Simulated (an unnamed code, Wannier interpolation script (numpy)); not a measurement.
**MnHg: cost and accuracy of the Hall conductivities**

Aim: repeat the whole chain for MnHg with tighter settings, and see what each step buys.

Calculated with the unnamed code; PBE, plane waves, spinors with spin–orbit coupling; Wannier interpolation.

**1. The structure**

It takes space group P4/mmm (No. 123, tetragonal). Conventional cell: a = 3.288 Å, b = 3.288 Å, c = 3.313 Å, α = 90.00°, β = 90.00°, γ = 90.00°. Nearest to Mn lie 8 Hg at 2.85 Å. Nearest to Hg lie 8 Mn at 2.85 Å. Farther neighbours are not listed.

The cell is taken from the Crystallography Open Database. 

**2. Self-consistent run, the unnamed code**

Without spin–orbit coupling the anomalous Hall conductivity of a collinear magnet vanishes, so the run uses two-component states. It also sets the energy scale for the windows of the Wannier step. With the coupling on, the direction of the moments lowers the symmetry and decides which components may be finite. A path through the zone is solved too, as a test for the model.

Starting order: parallel moments, majority spin along (0.00, 0.00, 1.00).

input.yaml

```yaml
crystal:
  lattice:
    - [3.288, 0.0, 0.0]
    - [0.0, 3.288, 0.0]
    - [0.0, 0.0, 3.313]
  atoms:
    - { symbol: Mn, position: [0.5, 0.5, 0.5], spin: 3.5, spin_axis: [0.0, 0.0, 1.0] }
    - { symbol: Hg, position: [0.0, 0.0, 0.0] }
kpoints:
  mp_grid: { grid: [5, 5, 5] }
  band_path:
    path:
      - [0.0, 0.0, 0.0]
      - [0.0, 0.5, 0.0]
      - [0.5, 0.5, 0.0]
      - [0.0, 0.0, 0.0]
      - [0.0, 0.0, 0.5]
      - [0.0, 0.5, 0.5]
    npoints: 15
scf:
  occupations: { method: fermi_dirac, width: 0.05 }
  n_extra_bands: 19
  max_iter: 120
hamiltonian:
  xc: pbe
  pseudopotentials: { kind: nc_fr }
magnetization:
  noncollinear: true
  spin_orbit: true
basis:
  ecutwfc: 910.0
output:
  write_bands: true
  eigenvalues: true
checkpoint:
  write: ck
```

Started as:

```
dft run input.yaml --threads 2 --pin off --max-ram 5120MiB --backend cpu --events-out ev --progress --plain --runs-dir out
```

Numbers of over 12 decimals in the logs are rounded to 6 here.

The program printed:

```text
Warning: basis.ecutwfc = 910 eV is below the records' recommended 1306.14654 eV, and the density's cutoff is lower with it unless basis.ecutrho_ratio is high enough to keep the records' density cutoff: compare with a run at a higher cutoff
scf.n_extra_bands = 19 over 35 filled bands (N_el = 35.0): the run solves 54 bands
Engine: dft, aarch64-unknown-linux-gnu
Pseudopotentials: kind: nc_fr
[...]
k-point 0: bands = [... 31 lower, 14.4313, 14.4713, 17.0232, 17.0270, 18.2400, 18.2872, 18.3124, 20.5861, ... 15 higher]
  k-point 1: bands = [... 31 lower, 14.1835, 14.3530, 16.5396, 16.8871, 17.6033, 17.8361, 18.1493, 18.2165, ... 15 higher]
  k-point 2: bands = [... 31 lower, 13.7530, 13.7993, 14.1959, 15.1393, 16.6394, 17.1554, 17.3096, 18.0745, ... 15 higher]
  k-point 17: bands = [... 31 lower, 14.3817, 15.2443, 15.4957, 16.6235, 18.3779, 18.3858, 18.6007, 18.7654, ... 15 higher]
[key lines of the parts left out:]
SCF converged after 11 iterations
Magnetization: |M| = 4.0213 μB,  M = (-0.0000, -0.0000, +4.0213) μB
Free energy (F): -7502.879357 eV
Fermi energy:    16.690015 eV
```

The job ended after 46 s (2 threads of Arm Neoverse V1, shared host; peak memory 0.66 GiB; 92 s of CPU time).

Read from the output:

| Property | Result |
| --- | --- |
| Fermi energy | 16.69 eV |
| magnetization | 4.021 μB |

The run ends ferromagnetic, in the typed pattern.

The cutoff lies under the one recommended for these potentials, to save time; total energies need not be converged at it.

**3. Overlaps and projections**

Hall sums need up to millions of k-points, far too many to solve directly. Wannier functions carry the Hamiltonian from a coarse mesh to any point. States in the frozen window are kept exactly on the mesh, and the wide outer window gives the s and p orbitals states to project on.

Trial orbitals: Mn 4s, Mn 4p, Mn 3d, Hg 6s, Hg 6p and Hg 5d (36 spinor functions). The windows are counted from the Fermi energy of the run before: outer to 36.4 eV above it, frozen to 2.0 eV.

input.yaml, the sections that differ from step 2:

```yaml
kpoints:
  mp_grid: { grid: [5, 5, 5] }
checkpoint:
  read: ck
  post_process_only: true
output:
  wannier:
    kmesh: [4, 4, 4]
    projections:
      - { species: Mn, l: s, shell: 4 }
      - { species: Mn, l: p, shell: 4 }
      - { species: Mn, l: d, shell: 3 }
      - { species: Hg, l: s, shell: 6 }
      - { species: Hg, l: p, shell: 6 }
      - { species: Hg, l: d, shell: 5 }
    seedname: w
    disentanglement:
      window: [6.7, 53.04]
      frozen_window: [6.7, 18.69]
      conv_tol: 1.0e-07
      mix: 1.0
    minimise: true
    conv_tol: 1.0e-05
    max_iter: 1500
    write_tb: true
    ahc: { kmesh: [16, 16, 16], sigma_tolerance_s_per_cm: 50.0 }
# crystal, scf, hamiltonian, magnetization, basis: as in step 2
```

The program printed:

```text
[...]
Mn: the file doesn't list 4p, so it is added from the neutral free atom
Hg: the file doesn't list 6p, so it is added from the neutral free atom
[...]
Crystal: 2 atoms, lattice volume = 35.817 Å³
Basis set: ecut = 910 eV, 2229 PW (Γ)
Bands: 54, of which v1, the nominal top of the filled ones, is band 35 counted from 1 (34 counted from 0)
Symmetry: 8 space group operations + 8 with time reversal
[...]
k-point 2: bands = [... 31 lower, 13.7530, 13.7993, 14.1959, 15.1393, 16.6394, 17.1554, 17.3096, 18.0745, ... 15 higher]
  k-point 17: bands = [... 31 lower, 14.3817, 15.2443, 15.4957, 16.6235, 18.3779, 18.3858, 18.6007, 18.7654, ... 15 higher]
Wannier search: line search 1 of at most 1500: gauge-dependent spread (as the search counts it) 16.0247062 Å², largest recent change 5.5e0 Å² and fall left 4.3e-2 Å² against conv_tol 1.0e-5 Å², 0 stops escaped
[key lines of the parts left out:]
Magnetization: |M| = 4.0213 μB,  M = (+0.0000, +0.0000, +4.0213) μB
Free energy (F): -7502.879357 eV
Fermi energy:    16.690015 eV
```

Wall time 2.8 min (2 threads); peak memory 0.95 GiB.

Numbers from this step:

* gauge-invariant spread: 25.18 Å²
* total spread: 31.02 Å²
* line searches of the spread: 37
* subspace iterations: 41
* mean miss of frozen states between mesh points: 0.007040 eV

The run warns that some states missed the solver's threshold; the test on the path below shows whether that reached the model.

**4. Sums over the zone**

Now the model is summed over the zone. Several meshes show the convergence; the finer ones use the symmetry of the state to skip equivalent points.

A script picks the subspace from the projections, lowers the spread by a short descent, and takes spin and orbital operators from the orthonormalised projections. Pairs of states closer than 0.02 eV are damped in the spin and orbital sums (the key broadening serves the optics alone). Meshes are rounded to multiples of the Wannier mesh, and the results are averaged over the point group, which imposes its zeros and equalities. The tops of the windows are set anew from the energies on the Wannier mesh. The key l_leaves_out drops the listed p shells from the orbital operator. Vectors are given as (σ_yz, σ_zx, σ_xy). The axis is that of the majority spin, which the programs print as a positive magnetization (up less down electrons); the magnetic moment of electrons points against their spin, so papers that count along it give the other sign.

berry.in

```
seed = w
model = projections
fermi_energy = 16.69002
temperature = 300
threads = 2
electrons = 19
moments = -0.000 -0.000 3.630  0.000 -0.000 0.032
meshes = 16 16 16  36 36 36  56 56 56
reduce_mesh = true
outer_window = 6.7 52.93
frozen_window = 6.7 18.69
subspace_iterations = 15
spread_steps = 150
start = atomic
l_leaves_out = 2 5  # p shells of the metals
broadening = 0.05
plane = -0.5 -0.5 -0.0  1 0 0  0 1 0
plane_points = 61
node_window = 0.2
node_mesh = 14
tight_binding_limit = true
bands_file = bands.tsv
path = 0 0 0  0 0.5 0  0.5 0.5 0  0 0 0  0 0 0.5  0 0.5 0.5
check_window = 1.5
```

Started as:

```
python berry.py berry.in
```

The program printed:

```text
Wannier interpolation of Berry-phase quantities

 bands 92, functions 36, k-points 64 (4 4 4), neighbours 6
 states in the outer window: 66 to 75; frozen: 22 to 25
 subspace: Omega_I = 25.1407 A^2 after 15 iterations; least singular value of the projections 1.17e-01; spread descent 150 steps; share on the trial orbitals 0.9859
 total spread 30.9809 A^2
   n      centre (A)                     spread (A^2)
   1    2.3111    1.6474    1.6551     0.9558
   2    2.3752    1.6419    1.6567     1.0054
   3    1.6456    1.6454    2.3218     0.9526
   4    1.6441    1.6437    0.9228     1.0143
   5    0.9756    1.6406    1.6578     0.9537
   6    0.9127    1.6458    1.6565     1.0052
[...]
sums are averaged over 16 operations of the point group (8 with time reversal)
 Fermi level of the model for 19 electrons at 300 K: 16.6696 eV (-20 meV from the typed one)

 bands on the path within 1.5 eV of the Fermi level: miss against the run's own, r.m.s. 19.9 meV, largest 119 meV (658 levels)
 model ready after 19 s

 anomalous Hall conductivity at the Fermi level (S/cm)
   mesh            T = 0: yz          zx          xy    |  T: yz          zx          xy       seconds   points summed
   16   16   16          0.0         0.0       -53.9  |         0.0         0.0       -42.8       5.8      4096
   36   36   36          0.0         0.0       -60.9  |         0.0         0.0        -3.2       6.8      4800
   56   56   56          0.0         0.0       -30.5  |         0.0         0.0        -9.6      25.1     18432
 mesh 16 16 16: spin Hall z:xy x:yz y:zx      87.6     -45.6    -140.5; orbital    1000.4    1023.1    1076.6; Nernst   0.000   0.000  -0.547
 mesh 36 36 36: spin Hall z:xy x:yz y:zx     121.5     -39.3    -115.6; orbital    1013.5    1001.3    1069.0; Nernst   0.000   0.000  -0.210
 mesh 56 56 56: spin Hall z:xy x:yz y:zx     112.9     -29.6    -108.5; orbital    1010.0     987.8    1059.1; Nernst   0.000   0.000  -0.010
 without the off-diagonal position elements, mesh 36 36 36, at T:         0.0         0.0         7.0
 largest part removed by the averaging on the shifted mesh 16 16 16 (noise of model and mesh): ahc 9, shc 68, ohc 39

 at the Fermi level, T = 300 K: states below 19.000, density of states 1.448 /eV a cell
 anomalous Nernst conductivity yz zx xy (A/(m K)):     0.000     0.000    -0.010
 plasma energies xx yy zz (eV):    5.956    5.956    5.762
 spin moment of the model (muB):    0.000    0.000    3.969
 orbital moment about the atoms (muB):   0.0000   0.0000   0.0090
 spin Hall conductivity ((hbar/e) S/cm); rows current, columns field
   x         0.0        0.0        0.0
             0.0        0.0      -29.6
             0.0      108.5        0.0
   y         0.0        0.0       29.6
             0.0        0.0        0.0
          -108.5        0.0        0.0
   z         0.0      112.9        0.0
          -112.9        0.0        0.0
             0.0        0.0        0.0
 orbital (atom-centred) Hall conductivity ((hbar/e) S/cm); rows current, columns field
   x         0.0        0.0        0.0
             0.0        0.0      987.8
             0.0    -1059.1        0.0
   y         0.0        0.0     -987.8
             0.0        0.0        0.0
          1059.1        0.0        0.0
   z         0.0     1010.0        0.0
         -1010.0        0.0        0.0
             0.0        0.0        0.0
[...]
curvature map on 61 x 61 points: largest |Omega| x y z (A^2)        0.9        0.8       57.0

 touching points of neighbouring bands within 0.2 eV: 28 found (6 s; the search isn't exhaustive)
    k (fractional)              lower band  E-EF (eV)  Chern number
  -0.2767   0.0841   0.0000       19       0.141 line or unresolved
   0.0779  -0.2757   0.0000       19       0.141 line or unresolved
   0.1523  -0.0757   0.1485       18       0.165 line or unresolved
   0.2956   0.1563   0.0000       19       0.132 line or unresolved
   0.1618   0.2974   0.0000       19       0.128 line or unresolved
  -0.1395  -0.0608  -0.1364       18       0.196 line or unresolved
  -0.0598  -0.2729   0.0000       19       0.139 line or unresolved
  -0.2732  -0.0623   0.0000       19       0.139 line or unresolved
  -0.2715   0.0481   0.0000       19       0.138 line or unresolved
   0.0218  -0.2694   0.0000       19       0.136 line or unresolved
  -0.1367   0.2893   0.0000       19       0.140 line or unresolved
   0.2898  -0.1380   0.0000       19       0.140 line or unresolved
   0.2915  -0.1436   0.0000       19       0.139 line or unresolved
  -0.1528   0.2943   0.0000       19       0.134 line or unresolved
   0.0000   0.0000  -0.2609       19       0.138       -1
   0.2798   0.0992   0.0000       19       0.142 line or unresolved
   0.1165   0.2837   0.0000       19       0.143 line or unresolved
  -0.0531   0.2720   0.0000       19       0.138 line or unresolved
   0.2708  -0.0416   0.0000       19       0.137 line or unresolved
  -0.0186   0.2692   0.0000       19       0.136 line or unresolved
   0.2693  -0.0193   0.0000       19       0.136 line or unresolved
   0.0000   0.0000   0.2609       19       0.138       +1
   0.1871  -0.3074   0.0000       19       0.097 line or unresolved
  -0.3491   0.2668   0.0000       19      -0.189 line or unresolved
  -0.2663  -0.3487   0.0000       19      -0.187 line or unresolved
  -0.3447  -0.2593   0.0000       19      -0.150 line or unresolved
  -0.1716  -0.3011   0.0000       19       0.119 line or unresolved
  -0.2992  -0.1668   0.0000       19       0.124 line or unresolved

 done after 72 s
```

Elapsed: 72 s, on 2 threads; peak memory 0.35 GiB.

Counting electrons on the dense mesh moves the Fermi energy by -20 meV from the typed one; the mesh and smearing of the self-consistent run and the miss of the model all enter. All sums of the script use the moved value.

The model follows the run's bands within 1.5 eV of the Fermi energy to 20 meV r.m.s. and 119 meV at worst, inside the 50 and 400 meV that were set as limits.

On the meshes from coarse to fine the Hall conductivity along the spin axis at 300 K reads -43, -3 and -10 S/cm. The value is small, and the last step changes it by about 6.

On the meshes from coarse to fine the spin Hall component z:xy at 300 K reads 88, 122 and 113 (hbar/e) S/cm. The last step changes it by about 8 %.

T = 300 K, mesh [56, 56, 56]. Table of anomalous Hall conductivity, xy by shift of the Fermi energy, zero at the neutral filling:

```
shift of the Fermi energy (eV)  anomalous Hall conductivity, xy (S/cm)
                         -1.50                                    -158
                         -1.40                                    -176
                         -1.35                                    -198
                         -1.25                                    -229
                         -1.20                                    -241
                         -1.10                                    -346
                         -1.00                                    -334
                         -0.95                                    -326
                         -0.85                                    -370
                         -0.75                                    -384
                         -0.70                                    -350
                         -0.60                                    -234
                         -0.55                                    -228
                         -0.45                                    -224
                         -0.35                                    -176
                         -0.30                                    -134
                         -0.20                                   -67.8
                         -0.10                                   -29.9
                         -0.05                                   -15.4
                          0.00                                    -9.6
                          0.05                                   -14.1
                          0.10                                   -26.4
                          0.20                                   -71.8
                          0.30                                   -84.2
                          0.35                                   -67.3
                          0.45                                    -193
                          0.55                                    -314
                          0.60                                    -412
                          0.70                                    -487
                          0.75                                    -253
                          0.85                                     273
                          0.95                                     404
                          1.00                                     160
                          1.10                                     130
                          1.20                                    83.1
                          1.25                                    57.8
                          1.35                                    -341
                          1.40                                    -341
                          1.50                                     147
```

T = 300 K, mesh [56, 56, 56]. The spin Hall conductivity, z:xy by shift of the Fermi energy, zero at the neutral filling:

```
shift of the Fermi energy (eV)  spin Hall conductivity, z:xy ((hbar/e) S/cm)
                         -1.50                                           267
                         -1.40                                           215
                         -1.35                                           185
                         -1.25                                           153
                         -1.20                                           160
                         -1.10                                           165
                         -1.00                                           148
                         -0.95                                           144
                         -0.85                                           161
                         -0.75                                           202
                         -0.70                                           210
                         -0.60                                           179
                         -0.55                                           177
                         -0.45                                           180
                         -0.35                                           172
                         -0.30                                           164
                         -0.20                                           152
                         -0.10                                           137
                         -0.05                                           126
                          0.00                                           113
                          0.05                                          95.3
                          0.10                                            76
                          0.20                                          40.2
                          0.30                                          13.8
                          0.35                                          -3.9
                          0.45                                         -89.6
                          0.55                                          -216
                          0.60                                          -258
                          0.70                                          -313
                          0.75                                          -263
                          0.85                                          -179
                          0.95                                          -176
                          1.00                                          -174
                          1.10                                          -130
                          1.20                                         -75.1
                          1.25                                         -39.5
                          1.35                                          71.1
                          1.40                                          15.1
                          1.50                                          35.7
```

[end of part 1 of 3]

[Logs and program files are shortened in this print: banners, set-up blocks, solver, clock and traceback lines can be left out without a mark of their own.]

[Logs are printed without paths, hosts, clocks, repeated set-up lines and the standing remarks that a program may print on its own settings, such as how far it seeks lower states.]

[Hosts, paths, dates, database ids (printed as entryN), source tags and the programs' standing remarks are cut or masked in the printed files.]

[Where a cell is said to come from a database of computed structures, the database is the Materials Project.]

[Lattice constants of own cells that a recipe calls measured were typed without a cited source.]
